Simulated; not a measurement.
# CdS (P6_3mc): V_S, q = +1, part 3 of 3

One charge state (+1) of a vacancy in CdS (P6_3mc), run in a cell of 72 host atoms with 1 S taken out.

Plane-wave PAW DFT, r2SCAN and PBEsol; relaxation and single points of a defect supercell at fixed charge in a uniform background.

So far. Step 3 (Levels and charges at this geometry): Under r2SCAN at the first k-point of a 2×2×2 shifted mesh, the highest filled state is spin up, spread over 7 of 71 atoms, and the lowest empty one, 0.80 eV above it, is spin down, spread over 8 of 71 atoms.

## Step 4: Levels and charges at this geometry, PBEsol

Level of this step: plane-wave PAW DFT, PBEsol; single point of a charged defect supercell on the structure relaxed with r2SCAN; PAW set soft_1.

PBEsol on the same structure is run to see how far the result rests on the functional, though not on the errors that semilocal functionals share; the sampling changes too, to one point at (¼, ¼, ¼), so differences hold both changes. This run also reports how far each state near the gap is spread, and the spin density at the nuclei.

The sampling is now one point at (¼, ¼, ¼).

qp1_M1.pbesol/input.yaml

```yaml
crystal:
  checkpoint: "../qp1_M1.relax.run"
  host: checkpoint
total_charge: 1
basis:
  ecutwfc: 420
  xc_grid: 2
hamiltonian:
  xc: pbesol
  pseudopotentials: { kind: paw, paw: { folder: soft_1 }, xc_functional: pbe }
kpoints:
  mp_grid: { grid: [1, 1, 1], shift: [0.25, 0.25, 0.25] }
magnetization:
  spin_polarized: true
  initial_magnetization: 1
  spin_locking: { lock_magnetization: hard }
scf:
  occupations: { method: fermi_dirac, width: 0.01 }
  max_iter: 60
output:
  forces: true
  eigenvalues: true
  charged_corrections:
    epsilon: [6.29, 6.29, 6.38]
    static_epsilon: [9.82, 9.82, 10.49]
    defect_position: [0.555556, 0.444444, 0.438447]
  eigenstates: { localisation: true }
  populations: true
  efg: {}
  band_densities: [{ bands: [v1, v1] }, { bands: [c1, c1] }]
  write_density: true
  write_potential: true
  volumetric_format: npy
checkpoint:
  write: "../qp1_M1.pbesol.run"
  compress: false
  write_wavefunctions: false
  write_every: 100000
```

Started as:

```
> dft run input.yaml --threads 6 --pin off --max-ram 37683MiB --backend cuda --events-out ev --progress --plain --runs-dir out
```

Numbers of over 12 decimals in the logs are rounded to 6 here.

Log:

```text
[...]
GPU FFT provider: cuFFT
GPU libraries: cuBLAS 13.8.2, cuFFT 12.4.0, cuSOLVER 12.3.4
Crystal: 71 atoms, lattice volume = 1829.072 Å³
Basis set: ecut = 420 eV, 35769 PW (Γ), exchange–correlation on 180×180×192 points (8 copies of the dense FFT grid, shifted against one another)
Bands: 558, of which v1, the nominal top of the filled ones, is band 465 counted from 1 (464 counted from 0)
Symmetry: 1 space group operations
[...]
k-points: 1
[...]
Starting moments: Σ|m| = 1 μB on 71 of 71 sites
[...]
GPU buffer pool allocated for 777600 grid points (all kernels)
[...]
SCF iter  10: F=-325650.232975 eV  HF=-325650.232975 eV  |F-HF|=2.89e-8  |Δ(HF+E_count)|=   4.99e-7  Δρ=7.13e-7 (↑7.11e-7 ↓7.13e-7)  dr2=6.22e-8  dr2_m=4.04e-11  M=1.000 μB ∫|m|=1.063 μB  ethr=1.08e-11  ⟨swp⟩=19.5  Hψ=13397  notcnv=0
[...]
site symbol       q [e]    m [muB]
     0     Cd     18.7463    -0.0002
     1     Cd     18.7480     0.0002
  [... 8 atoms left out ...]
    10      S      7.0359     0.0469
  [... 16 atoms left out ...]
    27      S      7.0333     0.0304
  [... 1 atom left out ...]
    29     Cd     18.8059     0.0177
  [... 2 atoms left out ...]
    32     Cd     18.9204     0.1627
  [... 3 atoms left out ...]
    36     Cd     18.9575     0.2077
  [... 1 atom left out ...]
    38      S      7.0292     0.0291
  [... 2 atoms left out ...]
    41      S      7.0362     0.0478
  [... 16 atoms left out ...]
    58      S      7.0322     0.0279
  [... 1 atom left out ...]
    60     Cd     18.8062     0.0183
  [... 1 atom left out ...]
    62      S      7.0315     0.0049
  [... 8 atoms left out ...]
  spilling = 0.007865 (of n_electrons = 929.000000)
--- Band densities, each state counted as filled ---
  window                                       electrons  max residual (eV)  cut levels
  bands: [v1, v1]                    1.000000 + 1.000000             8.1e-5           0
  bands: [c1, c1]                    1.000000 + 1.000000             3.0e-4           0
[key lines of the parts left out:]
SCF converged after 10 iterations
Magnetization: 1.0000 μB (465.0000 up, 464.0000 down)
Free energy (F): -325650.232975 eV
Fermi energy:    7.433525 (↑ 7.845130, ↓ 6.908714) eV
```

It took 16 s on 1 × NVIDIA H100 80GB HBM3 with 6 threads of AMD EPYC 7R13 (Zen 3), shared host; peak memory 2.2 GiB; 60 s of CPU time.

Under PBEsol at one point at (¼, ¼, ¼) the largest force component on this structure is 0.16 eV/Å, so it isn't at rest in these settings.

Under PBEsol at one point at (¼, ¼, ¼), the highest filled state is spin up, spread over 8 of 71 atoms, and the lowest empty one, 0.49 eV above it, is spin down, spread over 9 of 71 atoms.

The largest moments in the atoms' spheres: Cd37 0.05, Cd33 0.04, S35 0.03, S42 0.03, S11 0.03, S28 0.02 μB.

Isotropic hyperfine couplings from the contact spin densities (Fermi contact term with core polarisation, no dipolar part), the largest:

```tsv
atom	isotope	distance from the centre (Å)	contact spin density (e/Å³)	A (MHz)
Cd37	111Cd	2.31	11.3	-1590.6
Cd33	111Cd	2.40	7.85	-1107.7
Cd14	111Cd	6.35	0.482	-68.0
Cd45	111Cd	6.35	0.429	-60.5
Cd34	111Cd	6.42	0.365	-51.5
```

Spin density in the ac plane at fractional y = 0.444, through the centre, with atoms of Cd and S within 0.45 Å of it.

Ten even steps from '0' (-0.61 × 1e-2 e/Å³) to '9' (3.58 × 1e-2 e/Å³), each cell a mean:
```
11111111111111111111111111111111111
11111111111111111111111111111111111
11111111111111111111111111111111111
11111111111111111111111111111111111
11111111111111111111111111111111111
11111111111111111111111111111111111
11111111111111111111111111111111111
11111111111111111111111111111111111
11111111111111111111111111111111111
11111111111111111111111111111111111
11111111111112233332221111111111111
11111111121123566654322221111111111
11122321353124799875433221111111221
11122442253124689987543221111221221
11112221232113579999754221111111111
11111111111112357999864321111111111
11111111111111235533454211111111111
11111111111111123224122111111111111
11111111111111111100011111111111111
11111111111111111111111111111111111
11111111111111111111111111111111111
11111111111111111111111111111111111
11111111111111111111111111111111111
11111111111111111111111111111111111
```
Columns run along a (12.5 Å), rows up along c (13.5 Å). Atoms in or near the plane, at fractional coordinates: Cd at (0.22, 0.25), S at (0.22, 0.44), Cd at (0.23, 0.75), S at (0.22, 0.94), Cd at (0.55, 0.26), Cd at (0.55, 0.75), S at (0.55, 0.94), Cd at (0.89, 0.25), S at (0.89, 0.44), Cd at (0.89, 0.75), S at (0.89, 0.94).

From the caveats of place-levels on the r2SCAN run of this state at a 2×2×2 shifted mesh, each cut to its opening words:

- charge +1 (1 μB): its displacements don't fall off away from the defect: farther atoms stand 0.037 Å off the host's places
- charge +1 (1 μB): flagged: stability check not made

## Step 5: Results

- charge: +1
- total moment: 1.00 μB, locked in the input
- energy gained in the first finished relaxation of this state as set up: 0.70 eV, from the randomly displaced start
- largest displacement from the ideal sites (r2SCAN): 0.47 Å
- atoms nearest to the centre (r2SCAN): Cd 2.31, Cd 2.40, Cd 3.00, Cd 3.01, S 3.99, S 4.03, S 4.03 Å
- highest filled state at the first k-point (r2SCAN, 2×2×2 shifted mesh): spin up, spread over 7 of 71 atoms
- lowest empty state at the first k-point (r2SCAN, 2×2×2 shifted mesh): 0.80 eV above it, spin down, spread over 8 of 71 atoms
- largest contact hyperfine coupling (r2SCAN, 2×2×2 shifted mesh): -1660 MHz (111Cd, Cd37)
- highest filled state at the first k-point (PBEsol, one point at (¼, ¼, ¼)): spin up, spread over 8 of 71 atoms
- lowest empty state at the first k-point (PBEsol, one point at (¼, ¼, ¼)): 0.49 eV above it, spin down, spread over 9 of 71 atoms

At charge +1 the cell relaxes by 0.70 eV from its start (a figure that depends in part on that start) in its first finished relaxation; after the last one (r2SCAN) atoms stand up to 0.47 Å from the ideal sites; at the first k-point (r2SCAN, 2×2×2 shifted mesh) the highest filled state is spread over 7 of 71 atoms and the lowest empty one lies 0.80 eV above it. place-levels (r2SCAN) holds charge +1 at 1 μB, and puts (+2/+1) at 1.49 eV (no change of the lowest state) and (+1/0) at 0.56 eV (no change of the lowest state) above the valence top, with a gap of 1.63 eV. The energy fell by 0.699 eV from the randomly displaced start; against the sites as typed, Cd30 ends farthest off, by 0.47 Å, once the mean shift is taken out. Against a neutral run at the same places, place-levels reads the difference in charge as narrow (1.37 Å where it is widest against the cell, wide from 2.34 Å); the carrier so read can be that of either run. Keep in mind (r2SCAN results): r2SCAN makes the gap too small and tends to spread out bound carriers; spin–orbit coupling, which can matter with heavy atoms, is left out.

[Logs are printed without paths, hosts, clocks, repeated set-up lines and the standing remarks that a program may print on its own settings, such as how far it seeks lower states.]

[Hosts, paths, dates, database ids (printed as entryN), source tags and the programs' standing remarks are cut or masked in the printed files.]

[A defect's name tells the site on which it was built; relaxed atoms can leave that site.]

[For some hosts the program warned that the k-mesh of the response run may be too coarse for force constants and the static dielectric constant; such warnings are not shown here.]
